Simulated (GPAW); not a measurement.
## BaF2 (Fm-3m): refractive index against wavelength

The refractive index of BaF2 (Fm-3m) below the direct gap (6.49 eV on the mesh) is read from one computed spectrum, n = √(Re ε).

Cell: a, b, c = 4.384, 4.384, 4.384 Å (primitive vectors), 3 atoms.

Method: GPAW 26.7.0, LDA, RPA, k-mesh 8×8×8, local fields up to 50 eV, Lorentzian half width 0.15 eV.

Launch of the response step: `OMP_NUM_THREADS=1 python df.py`. The run took 69 s, its band step included, on 1 thread of Arm Neoverse V1, with other jobs on the host.

```
wavelength (nm)  photon energy E (eV)       n
            633                 1.959  1.5288
            532                 2.331  1.5340
            450                 2.755  1.5415
            405                 3.061  1.5478
            365                 3.397  1.5560
            308                 4.025  1.5750
            266                 4.661       ?
```

In the single-oscillator model n² − 1 = E₀E_d/(E₀² − E²), so 1/(n² − 1) = E₀/E_d − E²/(E₀E_d) is linear in E².

Working, on the rows shown:

| x = E² (eV²) | y = 1/(n² − 1) |
| --- | --- |
| 3.83641 | 0.747815 |
| 5.43137 | 0.739013 |
| 7.59115 | 0.726627 |
| 9.37179 | 0.716494 |
| 11.5384 | 0.703662 |
| 16.2043 | 0.67539 |

Means: x̄ = 8.9956, ȳ = 0.71817. Σ(x − x̄)(y − ȳ) = -0.585, Σ(x − x̄)² = 99.87. Slope = -0.585 / 99.87 = -0.005858; intercept = ȳ − slope · x̄ = 0.77086. Turned back into n, the line misses the rows shown by at most 0.00038.

Fill in the last column of the withheld row.

At x = 21.725 the line gives y = 0.6436, that is 1.5981. The run gave 1.6006, so the extrapolation is off by 0.0025, 4 % of the range in the table.

Refitted with all rows, the slope is -0.006011 and the intercept 0.77204. These give E₀ = √(intercept/−slope) = 11.33 eV and E_d = E₀/intercept = 14.7 eV; E₀ is 1.7 times the direct gap. The electronic limit at long wavelengths, without lattice vibrations, is n = √(1 + 1/intercept) = 1.515. Excitons are left out; LDA gaps are as a rule too small. The values come from a sum over the points of one k-mesh and carry its error, which grows as the direct gap shrinks. This version of GPAW has incomplete matrix elements in the optical limit, which can lower ε − 1 by up to a tenth where first-row anions or d states rule. Spin-orbit coupling is left out.

[Logs are printed without paths, hosts, clocks, repeated set-up lines and the standing remarks that a program may print on its own settings, such as how far it seeks lower states.]
